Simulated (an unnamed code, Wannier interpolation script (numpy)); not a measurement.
# Strain and the Hall conductivities of SiOs

Aim: follow the Hall conductivities of SiOs as the cell is strained.

Method: LDA, plane waves, spinors with spin–orbit coupling; Wannier interpolation on the unnamed code's states.

## 1. Set-up

It takes space group Pm-3m (No. 221, cubic). Conventional cell: a = 2.938 Å, b = 2.938 Å, c = 2.938 Å, α = 90.00°, β = 90.00°, γ = 90.00°. Nearest to Si lie 8 Os at 2.54 Å. Nearest to Os lie 8 Si at 2.54 Å. Farther neighbours are not listed.

Coordinates:

```cif
data_structure
_symmetry_space_group_name_H-M 'P 1'
_symmetry_Int_Tables_number 1
_cell_length_a 2.9378
_cell_length_b 2.9378
_cell_length_c 2.9378
_cell_angle_alpha 90.000
_cell_angle_beta 90.000
_cell_angle_gamma 90.000
_cell_volume 25.35
loop_
_atom_site_label
_atom_site_type_symbol
_atom_site_fract_x
_atom_site_fract_y
_atom_site_fract_z
_atom_site_occupancy
Si1 Si 0.50000 0.50000 0.50000 1
Os2 Os 0.00000 0.00000 0.00000 1
```

The cell is taken from the Materials Project. The cell comes from a database of computed structures and need not be a phase that has been made.

## 2. Self-consistent run, the unnamed code

Without spin–orbit coupling the spin Hall conductivity of a non-magnetic crystal vanishes, so the run uses two-component states. It also sets the energy scale for the windows of the Wannier step. A path through the zone is solved too, as a test for the model.

input.yaml reads:

```yaml
crystal:
  lattice:
    - [2.937789, 0.0, 0.0]
    - [0.0, 2.937789, 0.0]
    - [0.0, 0.0, 2.937789]
  atoms:
    - { symbol: Si, position: [0.5, 0.5, 0.5] }
    - { symbol: Os, position: [0.0, 0.0, 0.0] }
kpoints:
  mp_grid: { grid: [7, 7, 7] }
  band_path:
    path:
      - [0.0, 0.0, 0.0]
      - [0.0, 0.5, 0.0]
      - [0.5, 0.5, 0.0]
      - [0.0, 0.0, 0.0]
      - [0.5, 0.5, 0.5]
      - [0.0, 0.5, 0.0]
    npoints: 15
scf:
  occupations: { method: fermi_dirac, width: 0.05 }
  n_extra_bands: 16
  max_iter: 120
hamiltonian:
  xc: lda
magnetization:
  noncollinear: true
  spin_orbit: true
output:
  write_bands: true
  eigenvalues: true
checkpoint:
  write: ck
```

Launch:

```
> dft run input.yaml --threads 2 --pin off --max-ram 5120MiB --backend cpu --events-out ev --progress --plain --runs-dir out
```

Numbers of over 12 decimals in the logs are rounded to 6 here.

The program printed:

```text
scf.n_extra_bands = 16 over 20 filled bands (N_el = 20.0): the run solves 36 bands
Engine: dft, aarch64-unknown-linux-gnu
Pseudopotentials: kind: paw_fr
Pseudopotential: Si, paw_fr, valence charge 4, recommended cutoff 420 eV (normal), Si.paw#standard-fr
Pseudopotential: Os, paw_fr, valence charge 16, recommended cutoff 420 eV (normal), Os.paw#standard-fr
Functional definition: SPW92
[...]
k-point 0: bands = [... 16 lower, 19.7227, 19.7227, 20.4024, 20.4024, 22.1233, 22.1233, 22.9210, 22.9210, ... 12 higher]
  k-point 1: bands = [... 16 lower, 19.1157, 19.1157, 20.1114, 20.1114, 21.5370, 21.5370, 23.6109, 23.6109, ... 12 higher]
  k-point 2: bands = [... 16 lower, 17.9163, 17.9163, 20.2425, 20.2425, 20.9530, 20.9530, 25.6875, 25.6875, ... 12 higher]
  k-point 19: bands = [... 16 lower, 19.9238, 19.9238, 20.9023, 20.9023, 21.2850, 21.2850, 23.7213, 23.7213, ... 12 higher]
[key lines of the parts left out:]
SCF converged after 7 iterations
Magnetization: |M| = 0.0000 μB,  M = (+0.0000, +0.0000, +0.0000) μB
Free energy (F): -11755.999806 eV
Fermi energy:    20.491163 eV
```

It took 9.1 s on 2 threads of Arm Neoverse N1, shared host; peak memory 0.38 GiB.

This step gave:

```
Fermi energy : 20.49 eV
```

The run, held to time reversal, converged; its Fermi energy lies at 20.49 eV on this program's zero.

## 3. Wannier functions

Hall sums need up to millions of k-points, far too many to solve directly. Wannier functions carry the Hamiltonian from a coarse mesh to any point. States in the frozen window are kept exactly on the mesh, and the wide outer window gives the s and p orbitals states to project on.

Trial orbitals: Si 3s, Si 3p, Os 6s, Os 6p and Os 5d (26 spinor functions). The windows are counted from the Fermi energy of the run before: outer to 45.8 eV above it, frozen to 3.0 eV.

input.yaml, the sections that differ from step 2:

```yaml
kpoints:
  mp_grid: { grid: [7, 7, 7] }
checkpoint:
  read: ck
output:
  wannier:
    kmesh: [5, 5, 5]
    projections:
      - { species: Si, l: s, shell: 3 }
      - { species: Si, l: p, shell: 3 }
      - { species: Os, l: s, shell: 6 }
      - { species: Os, l: p, shell: 6 }
      - { species: Os, l: d, shell: 5 }
    seedname: w
    disentanglement: { window: [6.27, 66.25], frozen_window: [6.27, 23.49] }
# crystal, scf, hamiltonian, magnetization: as in step 2
```

The program printed:

```text
Os: the file doesn't list 6p, so it is added from the neutral free atom; the dataset's partial waves leave at most 5.1e-3 of an orbital's norm unspanned inside its sphere
[...]
Crystal: 2 atoms, lattice volume = 25.355 Å³
Basis set: ecut = 420 eV, 485 PW (Γ)
Bands: 36, of which v1, the nominal top of the filled ones, is band 20 counted from 1 (19 counted from 0)
[...]
k-point 0: bands = [... 16 lower, 19.7227, 19.7227, 20.4024, 20.4024, 22.1233, 22.1233, 22.9210, 22.9210, ... 12 higher]
  k-point 1: bands = [... 16 lower, 19.1157, 19.1157, 20.1114, 20.1114, 21.5370, 21.5370, 23.6109, 23.6109, ... 12 higher]
  k-point 2: bands = [... 16 lower, 17.9163, 17.9163, 20.2424, 20.2424, 20.9530, 20.9530, 25.6875, 25.6875, ... 12 higher]
  k-point 19: bands = [... 16 lower, 19.9238, 19.9238, 20.9023, 20.9023, 21.2850, 21.2850, 23.7213, 23.7213, ... 12 higher]
[key lines of the parts left out:]
SCF converged after 2 iterations
Magnetization: |M| = 0.0000 μB,  M = (+0.0000, +0.0000, +0.0000) μB
Free energy (F): -11755.999806 eV
Fermi energy:    20.491149 eV
```

The job ended after 23 s (2 threads; peak memory 0.64 GiB).

The run wrote the overlaps, projections and energies for the next step.

## 4. Interpolation on dense meshes

Now the model is summed over the zone. Several meshes show the convergence; the finer ones use the symmetry of the state to skip equivalent points.

A script picks the subspace from the projections, lowers the spread by a short descent, and takes spin and orbital operators from the orthonormalised projections. Pairs of states closer than 0.02 eV are damped in the spin and orbital sums (the key broadening serves the optics alone). Meshes are rounded to multiples of the Wannier mesh, and the results are averaged over the point group, which imposes its zeros and equalities. The tops of the windows are set anew from the energies on the Wannier mesh. The key l_leaves_out drops the listed p shells from the orbital operator. 

berry.in reads:

```
seed = w
model = projections
fermi_energy = 20.49116
temperature = 100
threads = 2
electrons = 12
meshes = 25 25 25  55 55 55  85 85 85
reduce_mesh = true
outer_window = 6.27 66.23
frozen_window = 6.27 23.49
subspace_iterations = 15
spread_steps = 150
start = atomic
l_leaves_out = 4  # p shells of the metals
broadening = 0.1
bands_file = bands.tsv
path = 0 0 0  0 0.5 0  0.5 0.5 0  0 0 0  0.5 0.5 0.5  0 0.5 0
check_window = 1.5
```

Launch:

```
> python berry.py berry.in
```

The program printed:

```text
Wannier interpolation of Berry-phase quantities

 bands 78, functions 26, k-points 125 (5 5 5), neighbours 6
 states in the outer window: 60 to 68; frozen: 12 to 18
 subspace: Omega_I = 20.5149 A^2 after 15 iterations; least singular value of the projections 1.06e-01; spread descent 61 steps; share on the trial orbitals 0.9832
 total spread 34.1764 A^2
   n      centre (A)                     spread (A^2)
   1    1.4689    1.4689    1.4689     1.0638
   2    1.4689    1.4689    1.4689     1.0638
   3    1.4689    1.4689    1.4689     1.1239
   4    1.4689    1.4689    1.4689     1.1239
   5    1.4689    1.4689    1.4689     1.1240
   6    1.4689    1.4689    1.4689     1.1240
[...]
sums are averaged over 96 operations of the point group (48 with time reversal)
 Fermi level of the model for 12 electrons at 100 K: 20.5802 eV (+89 meV from the typed one)

 bands on the path within 1.5 eV of the Fermi level: miss against the run's own, r.m.s. 49.0 meV, largest 240 meV (464 levels)
 model ready after 20 s

 anomalous Hall conductivity at the Fermi level (S/cm)
   mesh            T = 0: yz          zx          xy    |  T: yz          zx          xy       seconds   points summed
   25   25   25          0.0         0.0         0.0  |         0.0         0.0         0.0      19.6     15625
   55   55   55          0.0         0.0         0.0  |         0.0         0.0         0.0       8.8      7000
   85   85   85          0.0         0.0         0.0  |         0.0         0.0         0.0      25.3     20625
 mesh 25 25 25: spin Hall z:xy x:yz y:zx    -301.2    -301.2    -301.2; orbital    2080.0    2080.0    2080.0; Nernst   0.000   0.000   0.000
 mesh 55 55 55: spin Hall z:xy x:yz y:zx    -300.0    -300.0    -300.0; orbital    2074.6    2074.6    2074.6; Nernst   0.000   0.000   0.000
 mesh 85 85 85: spin Hall z:xy x:yz y:zx    -300.7    -300.7    -300.7; orbital    2075.8    2075.8    2075.8; Nernst   0.000   0.000   0.000
 largest part removed by the averaging on the shifted mesh 25 25 25 (noise of model and mesh): ahc 0, shc 16, ohc 24

 at the Fermi level, T = 100 K: states below 12.000, density of states 0.249 /eV a cell
[...]
plasma energies xx yy zz (eV):    5.122    5.122    5.122
[...]
spin Hall conductivity ((hbar/e) S/cm); rows current, columns field
   x         0.0        0.0        0.0
             0.0        0.0     -300.7
             0.0      300.7        0.0
   y         0.0        0.0      300.7
             0.0        0.0        0.0
          -300.7        0.0        0.0
   z         0.0     -300.7        0.0
           300.7        0.0        0.0
             0.0        0.0        0.0
 orbital (atom-centred) Hall conductivity ((hbar/e) S/cm); rows current, columns field
   x         0.0        0.0        0.0
             0.0        0.0     2075.8
             0.0    -2075.8        0.0
   y         0.0        0.0    -2075.8
             0.0        0.0        0.0
          2075.8        0.0        0.0
   z         0.0     2075.8        0.0
         -2075.8        0.0        0.0
             0.0        0.0        0.0
[...]
done after 73 s
```

The job ended after 74 s (2 threads; peak memory 0.4 GiB; 2.2 min of CPU time).

Counting electrons on the dense mesh moves the Fermi energy by +89 meV from the typed one; the mesh and smearing of the self-consistent run and the miss of the model all enter. All sums of the script use the moved value.

The model follows the run's bands within 1.5 eV of the Fermi energy to 49 meV r.m.s. and 240 meV at worst, inside the 50 and 400 meV that were set as limits.

On the meshes from coarse to fine the spin Hall component z:xy at 100 K reads -301, -300 and -301 (hbar/e) S/cm. The last step changes it by under 1 %, so at the Fermi energy the sum has settled for this model.

T = 100 K, mesh [85, 85, 85]. Table of spin Hall conductivity, z:xy = x:yz = y:zx by shift of the Fermi energy, zero at the neutral filling:

shift of the Fermi energy (eV), spin Hall conductivity, z:xy = x:yz = y:zx ((hbar/e) S/cm) and a bar from the least value:
```
    -1.50        250 #############################
    -1.40        264 ##############################
    -1.30        176 ##########################
    -1.20        108 ######################
    -1.10         66 ####################
    -1.00         40 ###################
    -0.90         79 #####################
    -0.80         74 #####################
    -0.65        -16 ################
    -0.55        -45 ###############
    -0.45        -82 #############
    -0.35       -177 ########
    -0.25       -336 #
    -0.15       -347 
    -0.05       -328 #
     0.00       -301 ##
     0.05       -233 ######
     0.15        -93 ############
     0.25        -65 ##############
     0.35        -65 ##############
     0.45        -68 ##############
     0.55        -73 #############
     0.65        -79 #############
     0.80        -87 #############
     0.90        -89 #############
     1.00        -92 #############
     1.10        -84 #############
     1.20        -71 ##############
     1.30        -45 ###############
     1.40          8 #################
     1.50         79 #####################
```

## 5. The state with spin–orbit coupling, the unnamed code

The cell is changed (axial strain +0.080, counted from the unstrained cell), and the chain is run anew.

The cell differs from the one that the last finished run ended in (a 2.938 → 2.827 Å, b 2.938 → 2.827 Å, c 2.938 → 3.173 Å).

input.yaml, the sections that differ from step 3:

```yaml
crystal:
  lattice:
    - [2.82688878, 0.0, 0.0]
    - [0.0, 2.82688878, 0.0]
    - [0.0, 0.0, 3.17281212]
  atoms:
    - { symbol: Si, position: [0.5, 0.5, 0.5] }
    - { symbol: Os, position: [0.0, 0.0, 0.0] }
kpoints:
  mp_grid: { grid: [7, 7, 7] }
  band_path:
    path:
      - [0.0, 0.0, 0.0]
      - [0.0, 0.5, 0.0]
      - [0.5, 0.5, 0.0]
      - [0.0, 0.0, 0.0]
      - [0.0, 0.0, 0.5]
      - [0.0, 0.5, 0.5]
    npoints: 15
output:
  write_bands: true
  eigenvalues: true
checkpoint:
  write: ck
# scf, hamiltonian, magnetization: as in step 3
```

Launch:

```
> dft run input.yaml --threads 2 --pin off --max-ram 5120MiB --backend cpu --events-out ev --progress --plain --runs-dir out
```

The program printed:

```text
[...]
Crystal: 2 atoms, lattice volume = 25.355 Å³
Basis set: ecut = 420 eV, 495 PW (Γ)
Bands: 36, of which v1, the nominal top of the filled ones, is band 20 counted from 1 (19 counted from 0)
Symmetry: 16 space group operations + 16 with time reversal
[...]
k-points: 40 of 343
Projection manifold: j_resolved (fully-relativistic pseudo-atomic orbitals)
[...]
k-point 0: bands = [... 16 lower, 19.8404, 19.8404, 20.6142, 20.6142, 20.8695, 20.8695, 23.5806, 23.5806, ... 12 higher]
  k-point 1: bands = [... 16 lower, 19.2912, 19.2912, 20.1303, 20.1303, 20.8540, 20.8540, 24.4600, 24.4600, ... 12 higher]
  k-point 2: bands = [... 16 lower, 18.3970, 18.3970, 19.8774, 19.8774, 20.9264, 20.9264, 26.3891, 26.3891, ... 12 higher]
  k-point 39: bands = [... 16 lower, 19.8247, 19.8247, 20.8518, 20.8518, 21.5768, 21.5768, 23.3618, 23.3618, ... 12 higher]
[key lines of the parts left out:]
SCF converged after 7 iterations
Magnetization: |M| = 0.0000 μB,  M = (+0.0000, +0.0000, +0.0000) μB
Free energy (F): -11755.765532 eV
Fermi energy:    20.538648 eV
```

Run time: 17 s. Hardware: 2 threads; peak memory 0.42 GiB; 33 s of CPU time.

Read from the output:

| Item | Value |
| --- | --- |
| Fermi energy | 20.54 eV |

The run, held to time reversal, converged; its Fermi energy lies at 20.54 eV on this program's zero.

## 6. The Wannier set

The Wannier step is made anew for this run.

Trial orbitals: Si 3s, Si 3p, Os 6s, Os 6p and Os 5d (26 spinor functions). The windows are counted from the Fermi energy of the run before: outer to 45.8 eV above it, frozen to 3.0 eV.

input.yaml, the sections that differ from step 5:

```yaml
kpoints:
  mp_grid: { grid: [7, 7, 7] }
checkpoint:
  read: ck
output:
  wannier:
    kmesh: [5, 5, 4]
    projections:
      - { species: Si, l: s, shell: 3 }
      - { species: Si, l: p, shell: 3 }
      - { species: Os, l: s, shell: 6 }
      - { species: Os, l: p, shell: 6 }
      - { species: Os, l: d, shell: 5 }
    seedname: w
    disentanglement: { window: [6.25, 66.3], frozen_window: [6.25, 23.54] }
# crystal, scf, hamiltonian, magnetization: as in step 5
```

The program printed:

```text
[...]
Crystal: 2 atoms, lattice volume = 25.355 Å³
Basis set: ecut = 420 eV, 495 PW (Γ)
Bands: 36, of which v1, the nominal top of the filled ones, is band 20 counted from 1 (19 counted from 0)
Symmetry: 16 space group operations + 16 with time reversal
[...]
k-points: 40 of 343
Projection manifold: j_resolved (fully-relativistic pseudo-atomic orbitals)
[...]
k-point 0: bands = [... 16 lower, 19.8405, 19.8405, 20.6142, 20.6142, 20.8695, 20.8695, 23.5806, 23.5806, ... 12 higher]
  k-point 1: bands = [... 16 lower, 19.2912, 19.2912, 20.1303, 20.1303, 20.8540, 20.8540, 24.4600, 24.4600, ... 12 higher]
  k-point 2: bands = [... 16 lower, 18.3970, 18.3970, 19.8774, 19.8774, 20.9264, 20.9264, 26.3891, 26.3891, ... 12 higher]
  k-point 39: bands = [... 16 lower, 19.8247, 19.8247, 20.8518, 20.8518, 21.5768, 21.5768, 23.3618, 23.3618, ... 12 higher]
[key lines of the parts left out:]
SCF converged after 3 iterations
Magnetization: |M| = 0.0000 μB,  M = (+0.0000, +0.0000, +0.0000) μB
Free energy (F): -11755.765532 eV
Fermi energy:    20.538659 eV
```

Elapsed: 33 s, on 2 threads; peak memory 0.58 GiB; 62 s of CPU time.

The run wrote the overlaps, projections and energies for the next step.

## 7. Berry-phase sums

The script again builds its own model from the overlaps and sums it.

berry.in reads:

```
seed = w
model = projections
fermi_energy = 20.53865
temperature = 100
threads = 2
electrons = 12
meshes = 25 25 20  50 50 40  75 75 60
reduce_mesh = true
outer_window = 6.25 64.28
frozen_window = 6.25 23.54
subspace_iterations = 15
spread_steps = 150
start = atomic
broadening = 0.2
bands_file = bands.tsv
path = 0 0 0  0 0.5 0  0.5 0.5 0  0 0 0  0 0 0.5  0 0.5 0.5
check_window = 1.5
```

Launch:

```
> python berry.py berry.in
```

The program printed:

```text
Wannier interpolation of Berry-phase quantities

 bands 76, functions 26, k-points 100 (5 5 4), neighbours 6
 states in the outer window: 58 to 66; frozen: 14 to 16
 subspace: Omega_I = 20.6823 A^2 after 15 iterations; least singular value of the projections 9.90e-02; spread descent 58 steps; share on the trial orbitals 0.9833
 total spread 34.2644 A^2
   n      centre (A)                     spread (A^2)
   1    1.4134    1.4134    1.5864     1.0710
   2    1.4134    1.4134    1.5864     1.0710
   3    1.4134    1.4134    1.5864     1.1010
   4    1.4134    1.4134    1.5864     1.1010
   5    1.4134    1.4134    1.5864     1.1658
   6    1.4135    1.4134    1.5864     1.1658
[...]
sums are averaged over 32 operations of the point group (16 with time reversal)
 Fermi level of the model for 12 electrons at 100 K: 20.5342 eV (-4 meV from the typed one)

 bands on the path within 1.5 eV of the Fermi level: miss against the run's own, r.m.s. 21.3 meV, largest 94 meV (484 levels)
 model ready after 20 s

 anomalous Hall conductivity at the Fermi level (S/cm)
   mesh            T = 0: yz          zx          xy    |  T: yz          zx          xy       seconds   points summed
   25   25   20          0.0         0.0         0.0  |         0.0         0.0         0.0      15.2     12500
   50   50   40          0.0         0.0         0.0  |         0.0         0.0         0.0      14.9     12600
   75   75   60          0.0         0.0         0.0  |         0.0         0.0         0.0      34.0     28800
 mesh 25 25 20: spin Hall z:xy x:yz y:zx    -221.1      14.5     101.4; orbital    1177.1    3166.6    2031.2; Nernst   0.000   0.000   0.000
 mesh 50 50 40: spin Hall z:xy x:yz y:zx    -204.3      57.0     135.5; orbital    1208.2    3163.5    2042.6; Nernst   0.000   0.000   0.000
 mesh 75 75 60: spin Hall z:xy x:yz y:zx    -195.1      65.8     145.1; orbital    1200.8    3142.9    2006.6; Nernst   0.000   0.000   0.000
 largest part removed by the averaging on the shifted mesh 25 25 20 (noise of model and mesh): ahc 0, shc 64, ohc 58

 at the Fermi level, T = 100 K: states below 12.000, density of states 0.743 /eV a cell
[...]
plasma energies xx yy zz (eV):    5.754    5.754    6.904
[...]
spin Hall conductivity ((hbar/e) S/cm); rows current, columns field
   x         0.0        0.0        0.0
             0.0        0.0       65.8
             0.0     -145.1        0.0
   y         0.0        0.0      -65.8
             0.0        0.0        0.0
           145.1        0.0        0.0
   z         0.0     -195.1        0.0
           195.1        0.0        0.0
             0.0        0.0        0.0
 orbital (atom-centred) Hall conductivity ((hbar/e) S/cm); rows current, columns field
   x         0.0        0.0        0.0
             0.0        0.0     3142.9
             0.0    -2006.6        0.0
   y         0.0        0.0    -3142.9
             0.0        0.0        0.0
          2006.6        0.0        0.0
   z         0.0     1200.8        0.0
         -1200.8        0.0        0.0
             0.0        0.0        0.0
[...]
done after 84 s
```

The job ended after 85 s (2 threads; peak memory 0.32 GiB).

The model follows the run's bands within 1.5 eV of the Fermi energy to 21 meV r.m.s. and 94 meV at worst, inside the 50 and 400 meV that were set as limits.

On the meshes from coarse to fine the spin Hall component z:xy at 100 K reads -221, -204 and -195 (hbar/e) S/cm. The last step changes it by about 5 %.

(Continued in part 2 of 2.)

[Logs and program files are shortened in this print: banners, set-up blocks, solver, clock and traceback lines can be left out without a mark of their own.]

[Logs are printed without paths, hosts, clocks, repeated set-up lines and the standing remarks that a program may print on its own settings, such as how far it seeks lower states.]

[Hosts, paths, dates, database ids (printed as entryN), source tags and the programs' standing remarks are cut or masked in the printed files.]

[Where a cell is said to come from a database of computed structures, the database is the Materials Project.]

[Lattice constants of own cells that a recipe calls measured were typed without a cited source.]
